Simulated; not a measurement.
# Sharvin conductance of Ag (Fm-3m), part 2 of 3

Aim: how many channels does Ag (Fm-3m) offer at the Fermi level, and how does that depend on direction?

unnamed code; plane-wave DFT, PBE, PAW files; ballistic transport by layer matching (Landauer), zero bias.

So far, lead conductance per cell (G₀): step 3 (current along the normal of (100)) 0.923.

## Step 4: Current along the normal of (110)

The cell is set up so that its first two vectors span the (110) plane. A perfect crystal passes every channel, so the count of right-moving states at the Fermi level is the result.

This run holds the same structure in another cell (b 2.889 → 4.086 Å, c 4.086 → 2.889 Å).

File input.yaml:

```yaml
crystal:
  lattice:
    - [2.8893797293, 0.0, 0.0]
    - [0.0, 4.0862, 0.0]
    - [0.0, 0.0, 2.8893797293]
  atoms:
    - { symbol: Ag, position: [0.0, 0.0, 0.0] }
    - { symbol: Ag, position: [0.5, 0.5, 0.5] }
hamiltonian:
  xc: pbe
scf:
  occupations: { method: fermi_dirac, width: 0.1 }
kpoints:
  mp_grid: { grid: [14, 10, 14] }
output:
  transmission:
    leads: [[0, 0]]
    kmesh: [28, 20]
    e_range: [-0.27, 0.27]
    de: 0.036
```

Command:

```sh
> dft run input.yaml --threads 4 --pin off --max-ram 14336MiB --backend cpu --events-out ev --progress --plain --runs-dir out
```

Numbers of over 12 decimals in the logs are rounded to 6 here.

The program printed:

```text
[...]
Crystal: 2 atoms, lattice volume = 34.114 Å³
Basis set: ecut = 420 eV, 673 PW (Γ)
Bands: 23, of which v1, the nominal top of the filled ones, is band 19 counted from 1 (18 counted from 0)
Symmetry: 32 space group operations
[...]
k-points: 216 of 1960
[...]
SCF iter   1: F=—  HF=-15181.093669 eV  |F-HF|=—  |Δ(HF+E_count)|=         —  Δρ=8.57e-4  dr2=3.36e-5  ethr=1.77e-3  ⟨swp⟩=4.6  Hψ=18115  notcnv=0
[...]
SCF iter   6: F=-15181.094465 eV  HF=-15181.094465 eV  |F-HF|=2.91e-11  |Δ(HF+E_count)|=  9.97e-10  Δρ=7.45e-7  dr2=1.90e-10  ethr=5.95e-12  ⟨swp⟩=1.1  Hψ=12342  notcnv=0
SCF 1 converged in 6 iterations: F = -15181.094465 eV  dr2 = 1.90e-10
[...]
transmission: 68 of 660 steps passed
transmission: 132 of 660 steps passed
[...]
transmission: 660 of 660 steps passed
SCF converged after 6 iterations
Free energy (F): -15181.094465 eV
[...]
Internal energy: -15181.077372 eV  (E = F + TS)
E sigma→0 (E₀):  -15181.085918 eV
Entropy (-TS):   -0.017093 eV (-8.546 meV/atom)
Fermi energy:    17.377834 eV
[...]
--- Band table (eV; the first three rows and the last of 216) ---
  k-point 0: bands = [... 15 lower, 13.6098, 14.3759, 14.6163, 14.6163, 18.9513, 24.0979, 28.0043, 28.0043]
  k-point 1: bands = [... 15 lower, 13.6135, 14.3196, 14.4382, 14.5924, 19.2418, 24.1077, 27.2216, 28.1893]
  k-point 2: bands = [... 15 lower, 13.6419, 14.0166, 14.1651, 14.5214, 19.9998, 24.1248, 25.5863, 28.7284]
  k-point 215: bands = [... 15 lower, 13.6157, 14.6186, 14.6186, 23.3124, 23.3124, 23.3124, 23.3124, 24.3432]
--- Transmission ---
  basis      : 101 plane waves across, 4 finite elements along
  points     : 165, standing for a mesh of 28 x 20
[...]
crystal 0  : Ag2, at the sites [0, 0], period 2.8894 Å: whole cells are its period
[...]
filled         : 24.1 meV under the level at which it is neutral
    channels       : 1.380357e0 a spin
[...]
slowest decay  : 0.0753 /Å at (0.0714, 0.5000)
```

It took 59 s on 4 threads of Arm Neoverse V1, shared host; peak memory 0.4 GiB.

Numbers from this step:

```
cell area                                  : 11.81 Å²
ballistic conductance of the lead          : 9.04e14 S/m²
estimated errors of the lead's conductance : 0, 3.9, 0.1 % (band edges, k-mesh, distance from neutral)
lead conductance per cell                  : 1.378 G₀
```

Per spin. Table of open channels, zone mean, lead by energy, zero at the Fermi level:

| energy (eV) | open channels, zone mean, lead |
| --- | --- |
| -0.270 | 1.37 |
| -0.234 | 1.36 |
| -0.198 | 1.36 |
| -0.162 | 1.36 |
| -0.126 | 1.36 |
| -0.090 | 1.37 |
| -0.054 | 1.37 |
| -0.018 | 1.38 |
| 0.018 | 1.38 |
| 0.054 | 1.37 |
| 0.090 | 1.37 |
| 0.126 | 1.39 |
| 0.162 | 1.39 |
| 0.198 | 1.41 |
| 0.234 | 1.43 |
| 0.270 | 1.43 |

Open channels over k1 and k2. At -0.0180 eV from the Fermi level (the log's summary may quote the solved energy on the other side of it).

Ten even steps from '_' (0.00) to '@' (2.00):
```
@@@@@@@@@@@@@@@@@@@@@@@@@@______@@@@@@@@@@@@@@@@@@@@@@@@
@@@@++++@@@@@@@@@@@@@@@@@@@@@@@@@@@@@@@@@@@@@@@@@@++++@@
@@++++++++++@@@@@@@@@@@@@@@@@@@@@@@@@@@@@@@@@@++++++++++
@@++++++++++++++@@@@@@@@@@@@@@@@@@@@@@@@@@++++++++++++++
@@++++++++++++++++++@@@@@@@@@@@@@@@@@@++++++++++++++++++
@@++++++++++++++++++++++@@@@@@@@@@++++++++++++++++++++++
@@++++++++++++++++++++++++++++++++++++++++++++++++++++++
@@++++++++++++++++++++++++++++++++++++++++++++++++++++++
@@++++++++++++++++++++++++++++++++++++++++++++++++++++++
@@++++++++++++++++++++++++++++++++++++++++++++++++++++++
@@++++++++++++++++++++++++++++++++++++++++++++++++++++++
@@++++++++++++++++++++++++++++++++++++++++++++++++++++++
@@++++++++++++++++++++++++++++++++++++++++++++++++++++++
@@++++++++++++++++++++++@@@@@@@@@@++++++++++++++++++++++
@@++++++++++++++++++@@@@@@@@@@@@@@@@@@++++++++++++++++++
@@++++++++++++++@@@@@@@@@@@@@@@@@@@@@@@@@@++++++++++++++
@@++++++++++@@@@@@@@@@@@@@@@@@@@@@@@@@@@@@@@@@++++++++++
@@@@++++@@@@@@@@@@@@@@@@@@@@@@@@@@@@@@@@@@@@@@@@@@++++@@
@@@@@@@@@@@@@@@@@@@@@@@@@@______@@@@@@@@@@@@@@@@@@@@@@@@
@@@@@@@@@@@@@@@@@@@@@@@@__________@@@@@@@@@@@@@@@@@@@@@@
```
Columns: k1 (b1) from -0.5 to 0.464; rows upwards: k2 (b2) from -0.5 to 0.45.

K parallel (0, 0); listed up to 1.5 Å⁻¹. The Im kz of the slowest decaying states by energy, zero at the Fermi level:

| energy (eV) | decay 1 (Å⁻¹) | decay 2 (Å⁻¹) | decay 3 (Å⁻¹) | decay 4 (Å⁻¹) |
| --- | --- | --- | --- | --- |
| -0.270 | 0.313 | 0.738 | 0.771 | 0.991 |
| -0.234 | 0.311 | 0.740 | 0.772 | 0.993 |
| -0.198 | 0.310 | 0.742 | 0.773 | 0.995 |
| -0.162 | 0.308 | 0.744 | 0.774 | 0.996 |
| -0.126 | 0.307 | 0.746 | 0.775 | 0.998 |
| -0.090 | 0.305 | 0.748 | 0.776 | 1.000 |
| -0.054 | 0.303 | 0.750 | 0.777 | 1.00 |
| -0.018 | 0.301 | 0.751 | 0.778 | 1.00 |
| 0.018 | 0.299 | 0.753 | 0.779 | 1.00 |
| 0.054 | 0.297 | 0.755 | 0.779 | 1.01 |
| 0.090 | 0.295 | 0.756 | 0.780 | 1.01 |
| 0.126 | 0.293 | 0.758 | 0.781 | 1.01 |
| 0.162 | 0.291 | 0.759 | 0.782 | 1.01 |
| 0.198 | 0.288 | 0.761 | 0.783 | 1.01 |
| 0.234 | 0.286 | 0.762 | 0.783 | 1.01 |
| 0.270 | 0.283 | 0.764 | 0.784 | 1.01 |

The ballistic conductance of the lead is 9.0e14 S/m², 5.6 % over the 8.6e14 S/m² of the last finished run, no more than the error estimates, leads' steps apart, of 3.3 and 3.9 % together.

## Step 5: Current along the normal of (111)

The cell is set up so that its first two vectors span the (111) plane. A perfect crystal passes every channel, so the count of right-moving states at the Fermi level is the result.

System of this step: Ag. It takes space group Fm-3m (No. 225, cubic). Conventional cell: a = 4.086 Å, b = 4.086 Å, c = 4.086 Å, α = 90.00°, β = 90.00°, γ = 90.00°. Ag has 12 Ag at 2.89 Å nearest. built on the (1 1 1) plane.

File input.yaml:

```yaml
crystal:
  lattice:
    - [2.8893797293, 0.0, 0.0]
    - [-1.4446898646, 2.5022762467, 0.0]
    - [0.0, 0.0, 7.0775060099]
  atoms:
    - { symbol: Ag, position: [0.0, 0.0, 0.0] }
    - { symbol: Ag, position: [0.3333333333, 0.6666666667, 0.3333333333] }
    - { symbol: Ag, position: [0.6666666667, 0.3333333333, 0.6666666667] }
hamiltonian:
  xc: pbe
scf:
  occupations: { method: fermi_dirac, width: 0.1 }
kpoints:
  mp_grid: { grid: [16, 16, 6] }
output:
  transmission:
    leads: [[0, 0]]
    kmesh: [32, 32]
    e_range: [-0.27, 0.27]
    de: 0.036
```

The program printed:

```text
[...]
Crystal: 3 atoms, lattice volume = 51.171 Å³
Basis set: ecut = 420 eV, 995 PW (Γ)
Bands: 35, of which v1, the nominal top of the filled ones, is band 29 counted from 1 (28 counted from 0)
Symmetry: 36 space group operations
[...]
k-points: 162 of 1536
[...]
SCF iter   1: F=—  HF=-22771.642932 eV  |F-HF|=—  |Δ(HF+E_count)|=         —  Δρ=8.46e-4  dr2=5.67e-5  ethr=1.77e-3  ⟨swp⟩=5.4  Hψ=19115  notcnv=0  defer=55
[...]
SCF iter   6: F=-22771.644159 eV  HF=-22771.644159 eV  |F-HF|=2.33e-10  |Δ(HF+E_count)|=  1.46e-11  Δρ=1.16e-6  dr2=5.08e-10  ethr=2.54e-11  ⟨swp⟩=4.3  Hψ=17495  notcnv=0
SCF 1 converged in 6 iterations: F = -22771.644159 eV  dr2 = 5.08e-10
[...]
transmission: 99 of 918 steps passed
transmission: 189 of 918 steps passed
[...]
transmission: 918 of 918 steps passed
SCF converged after 6 iterations
Free energy (F): -22771.644159 eV
[...]
Internal energy: -22771.619368 eV  (E = F + TS)
E sigma→0 (E₀):  -22771.631763 eV
Entropy (-TS):   -0.024791 eV (-8.264 meV/atom)
Fermi energy:    17.379877 eV
[...]
--- Band table (eV; the first three rows and the last of 162) ---
  k-point 0: bands = [... 25 lower, 14.0316, 14.0316, 14.0316, 14.0332, 14.0332, 25.3210, 25.3210, 33.2296, ... 2 higher]
  k-point 1: bands = [... 25 lower, 13.8255, 13.8255, 14.2244, 14.2244, 15.1799, 23.3679, 27.4136, 32.8485, ... 2 higher]
  k-point 2: bands = [... 25 lower, 13.6611, 13.6611, 14.3597, 14.3597, 16.3395, 21.7313, 29.5505, 32.5960, ... 2 higher]
  k-point 161: bands = [... 25 lower, 14.3454, 14.4389, 20.2122, 20.2122, 21.7364, 22.0837, 22.1054, 22.1054, ... 2 higher]
--- Transmission ---
  basis      : 61 plane waves across, 9 finite elements along
  points     : 102, standing for a mesh of 32 x 32
[...]
crystal 0  : Ag3, at the sites [0, 0], period 7.0775 Å: whole cells are its period
[...]
filled         : 38.7 meV under the level at which it is neutral
    channels       : 7.822266e-1 a spin
[...]
slowest decay  : 0.0402 /Å at (0.4375, 0.0938)
```

The job ended after 25 s (4 threads; peak memory 0.46 GiB; 91 s of CPU time).

Numbers from this step:

```yaml
free_energy: -22771.6442 eV
energy_at_zero_smearing: -22771.6318 eV
cell_area: 7.230 Å²
ballistic_conductance_of_the_lead: 8.44e14 S/m²
estimated_errors_of_the_lead_s_conductance: 0, 2.8, 1.4 % (band edges, k-mesh, distance from neutral)
lead_conductance_per_cell: 0.7880 G₀
```

Per spin. Open channels, zone mean, lead against energy, zero at the Fermi level:

```csv
energy (eV),"open channels, zone mean, lead"
-0.270,0.788
-0.234,0.788
-0.198,0.788
-0.162,0.788
-0.126,0.788
-0.090,0.788
-0.054,0.782
-0.018,0.782
0.018,0.782
0.054,0.806
0.090,0.817
0.126,0.853
0.162,0.841
0.198,0.841
0.234,0.841
0.270,0.841
```

Open channels over k1 and k2. At -0.0180 eV from the Fermi level (the log's summary may quote the solved energy on the other side of it).

Ten even steps from '0' (0.00) to '9' (1.00), each cell a mean:
```
99999999999999999990000000000006
99999999999999999996000000000000
99999999999999999999920000000000
99999999999999999999995000000000
99999999999999999999999810000000
99999999999999999999999994000000
99999999999999999999999999810000
99999999999999999999999999994000
99999999999999999999999999999700
99999999999999000699999999999999
99999999999999000039999999999999
99999999999999930009999999999999
93399999999999996669999999999999
90007999999999999999999999999999
90000499999999999999999999999999
90000018999999999999999999999999
90000000499999999999999999999999
90000000018999999999999999999999
90000000000599999999999999999999
90000000000029999999999999999999
93000000000000999999999999999999
99666666666666999999999999999999
```
Columns: k1 (b1) from -0.5 to 0.469; rows upwards: k2 (b2) from -0.5 to 0.469.

K parallel (0, 0); listed up to 1.5 Å⁻¹. Im kz of the slowest decaying states against energy, zero at the Fermi level:

| energy (eV) | decay 1 (Å⁻¹) | decay 2 (Å⁻¹) | decay 3 (Å⁻¹) | decay 4 (Å⁻¹) |
| --- | --- | --- | --- | --- |
| -0.270 | 0.0683 | 0.806 | 1.01 | 1.14 |
| -0.234 | 0.0750 | 0.809 | 1.01 | 1.14 |
| -0.198 | 0.0810 | 0.812 | 1.01 | 1.14 |
| -0.162 | 0.0864 | 0.814 | 1.01 | 1.15 |
| -0.126 | 0.0915 | 0.817 | 1.01 | 1.15 |
| -0.090 | 0.0961 | 0.820 | 1.01 | 1.15 |
| -0.054 | 0.100 | 0.823 | 1.01 | 1.15 |
| -0.018 | 0.104 | 0.825 | 1.02 | 1.16 |
| 0.018 | 0.108 | 0.828 | 1.02 | 1.16 |
| 0.054 | 0.112 | 0.831 | 1.02 | 1.16 |
| 0.090 | 0.115 | 0.833 | 1.02 | 1.16 |
| 0.126 | 0.118 | 0.836 | 1.02 | 1.16 |
| 0.162 | 0.121 | 0.838 | 1.02 | 1.17 |
| 0.198 | 0.124 | 0.841 | 1.02 | 1.17 |
| 0.234 | 0.127 | 0.843 | 1.02 | 1.17 |
| 0.270 | 0.129 | 0.845 | 1.02 | 1.17 |

The ballistic conductance of the lead is 8.4e14 S/m², 6.6 % under the 9.0e14 S/m² of the last finished run, no more than the error estimates, leads' steps apart, of 3.9 and 2.8 % together.

## Step 6: Current along the normal of (210)

The cell is set up so that its first two vectors span the (210) plane. A perfect crystal passes every channel, so the count of right-moving states at the Fermi level is the result.

This run holds the same structure in another cell (a 2.889 → 5.005 Å, b 2.889 → 4.086 Å, c 7.078 → 2.889 Å, β 90.0 → 106.8°, γ 120.0 → 65.9°).

File input.yaml:

```yaml
crystal:
  lattice:
    - [5.0045524935, 0.0, 0.0]
    - [1.6681841645, 3.7301731908, 0.0]
    - [-0.8340920822, 0.3730173191, 2.7411062909]
  atoms:
    - { symbol: Ag, position: [0.0, 0.0, 0.0] }
    - { symbol: Ag, position: [0.6666666667, 0.6666666667, 0.3333333333] }
    - { symbol: Ag, position: [0.3333333333, 0.3333333333, 0.6666666667] }
hamiltonian:
  xc: pbe
scf:
  occupations: { method: fermi_dirac, width: 0.1 }
kpoints:
  mp_grid: { grid: [11, 11, 14] }
output:
  transmission:
    leads: [[0, 0]]
    kmesh: [22, 22]
    e_range: [-0.27, 0.27]
    de: 0.036
```

The program printed:

```text
Warning: crystal.symmetry: narrowed to the stabiliser of the k-point mesh — unitary ops 24 → 12; excluded 12 operations that carry a point of the 11×11×14 mesh (shift [0, 0, 0]) off the mesh (the run samples exactly the mesh kpoints.mp_grid names, as under crystal.symmetry.detect: false, and its converged state has the mesh's symmetry, not the crystal's; ε∞, the Born charges and the force constants of a linear response (`dielectric:` by the response, `phonons.method: dfpt`) are averaged over those of the crystal's operations that the state keeps within a tolerance, where `mesh_tensors`, `unaveraged_element` or `gamma_mean_max_change_ev_ang2` stands beside them; [rest of the remark cut]
[...]
Crystal: 3 atoms, lattice volume = 51.171 Å³
Basis set: ecut = 420 eV, 1025 PW (Γ)
Bands: 35, of which v1, the nominal top of the filled ones, is band 29 counted from 1 (28 counted from 0)
Symmetry: 12 space group operations
k-points: 468 of 1694
[...]
SCF iter   1: F=—  HF=-22771.639982 eV  |F-HF|=—  |Δ(HF+E_count)|=         —  Δρ=8.45e-4  dr2=5.44e-5  ethr=1.77e-3  ⟨swp⟩=5.4  Hψ=54716  notcnv=0  defer=181
[...]
SCF iter   6: F=-22771.641202 eV  HF=-22771.641202 eV  |F-HF|=1.64e-10  |Δ(HF+E_count)|=  1.60e-10  Δρ=1.05e-6  dr2=4.45e-10  ethr=2.14e-11  ⟨swp⟩=4.3  Hψ=49788  notcnv=0
SCF 1 converged in 6 iterations: F = -22771.641202 eV  dr2 = 4.45e-10
[...]
transmission: 56 of 532 steps passed
transmission: 108 of 532 steps passed
[...]
transmission: 532 of 532 steps passed
SCF converged after 6 iterations
Free energy (F): -22771.641202 eV
[...]
Internal energy: -22771.614975 eV  (E = F + TS)
E sigma→0 (E₀):  -22771.628088 eV
Entropy (-TS):   -0.026227 eV (-8.742 meV/atom)
Fermi energy:    17.390769 eV
[...]
--- Band table (eV; the first three rows and the last of 468) ---
  k-point 0: bands = [... 25 lower, 13.6105, 14.1290, 14.1290, 20.5018, 20.5018, 23.1799, 23.1799, 24.8737, ... 2 higher]
  k-point 1: bands = [... 25 lower, 13.6261, 14.1429, 14.2698, 20.0280, 21.2092, 22.8441, 23.7479, 24.7598, ... 2 higher]
  k-point 2: bands = [... 25 lower, 13.6656, 14.2499, 14.4709, 19.7393, 22.1420, 22.7915, 24.4916, 24.7099, ... 2 higher]
  k-point 467: bands = [... 25 lower, 14.4520, 14.6178, 17.2317, 17.2317, 19.1880, 24.1062, 25.3967, 25.3967, ... 2 higher]
--- Transmission ---
  basis      : 165 plane waves across, 4 finite elements along
  points     : 133, standing for a mesh of 22 x 22
[...]
crystal 0  : Ag3, at the sites [0, 0], period 2.7411 Å: whole cells are its period
[...]
filled         : 8.2 meV under the level at which it is neutral
    channels       : 2.175620e0 a spin
[...]
```

Wall time 3.8 min (4 threads); peak memory 0.76 GiB.

Numbers from this step:

- free energy: -22771.6412 eV
- energy at zero smearing: -22771.6281 eV
- Fermi energy: 17.39 eV
- cell area: 18.67 Å²
- ballistic conductance of the lead: 8.97e14 S/m²
- estimated errors of the lead's conductance: 0, 2.6, 0.1 % (band edges, k-mesh, distance from neutral)
- lead conductance per cell: 2.161 G₀

Per spin. Table of open channels, zone mean, lead by energy, zero at the Fermi level:

```csv
energy (eV),"open channels, zone mean, lead"
-0.270,2.11
-0.234,2.10
-0.198,2.10
-0.162,2.13
-0.126,2.14
-0.090,2.15
-0.054,2.14
-0.018,2.15
0.018,2.18
0.054,2.18
0.090,2.19
0.126,2.18
0.162,2.19
0.198,2.18
0.234,2.18
0.270,2.18
```

Open channels over k1 and k2. At -0.0180 eV from the Fermi level (the log's summary may quote the solved energy on the other side of it).

Values, 12 rows by 16 columns, each cell a mean:
```
2.45 2.45 2.90 3.00 3.00 2.90 2.45 2.45 2.33 2.30 2.92 3.00 3.00 2.59 2.50 2.45
3.00 3.00 3.00 3.00 3.00 3.00 3.00 3.00 2.07 1.80 1.66 1.38 1.96 2.07 2.65 3.00
3.00 3.00 3.00 3.00 3.00 2.75 2.73 1.74 1.18 1.08 1.00 1.00 1.12 1.66 2.73 2.93
2.42 2.82 2.77 2.27 2.27 2.02 2.00 1.27 1.00 1.00 1.00 1.07 1.53 1.98 2.00 2.20
2.00 2.00 2.00 2.00 2.00 2.00 1.71 1.10 1.00 1.00 1.01 1.42 2.00 2.00 2.00 2.00
2.00 2.00 2.00 2.00 2.00 1.90 1.25 1.00 1.00 1.00 1.09 2.00 2.00 2.00 2.00 2.00
2.00 2.00 2.00 2.00 2.00 1.49 1.00 1.00 1.00 1.00 1.82 2.00 2.00 2.00 2.00 2.00
2.00 2.00 2.00 2.00 1.77 1.06 1.00 1.00 1.00 1.50 1.98 2.00 2.00 2.07 2.36 2.36
2.82 2.52 2.22 1.53 1.07 1.00 1.00 1.00 1.00 1.69 2.27 2.47 2.82 2.85 3.00 3.00
3.00 3.00 2.75 1.73 1.38 1.05 1.18 1.58 1.93 2.75 3.00 3.00 3.00 3.00 3.00 3.00
2.91 2.91 2.24 2.29 2.64 2.37 2.39 2.02 2.64 2.91 2.92 3.00 3.00 3.00 2.96 2.91
2.00 2.00 2.82 3.00 3.00 3.00 2.75 2.12 2.00 2.00 2.49 3.00 3.00 3.00 2.55 2.00
```
Columns: k1 (b1) from -0.5 to 0.455; rows upwards: k2 (b2) from -0.5 to 0.455.

K parallel (0, 0); listed up to 1.5 Å⁻¹. The Im kz of the slowest decaying states by energy, zero at the Fermi level:

```
energy (eV)  decay 1 (Å⁻¹)  decay 2 (Å⁻¹)  decay 3 (Å⁻¹)  decay 4 (Å⁻¹)
     -0.270          0.384          0.697          0.734          0.761
     -0.234          0.384          0.699          0.733          0.763
     -0.198          0.384          0.701          0.733          0.764
     -0.162          0.384          0.702          0.732          0.766
     -0.126          0.384          0.703          0.731          0.767
     -0.090          0.383          0.705          0.730          0.769
     -0.054          0.383          0.706          0.729          0.770
     -0.018          0.382          0.707          0.728          0.772
      0.018          0.382          0.708          0.727          0.773
      0.054          0.381          0.709          0.726          0.775
      0.090          0.380          0.710          0.725          0.776
      0.126          0.379          0.711          0.724          0.777
      0.162          0.378          0.712          0.723          0.779
      0.198          0.377          0.713          0.722          0.780
      0.234          0.376          0.713          0.720          0.781
      0.270          0.374          0.714          0.719          0.783
```

The ballistic conductance of the lead is 9.0e14 S/m², 6.2 % over the 8.4e14 S/m² of the last finished run.

(Part 2 of 3 ends here.)

[Logs are printed without paths, hosts, clocks, repeated set-up lines and the standing remarks that a program may print on its own settings, such as how far it seeks lower states.]

[Hosts, paths, dates, database ids (printed as entryN), source tags and the programs' standing remarks are cut or masked in the printed files.]
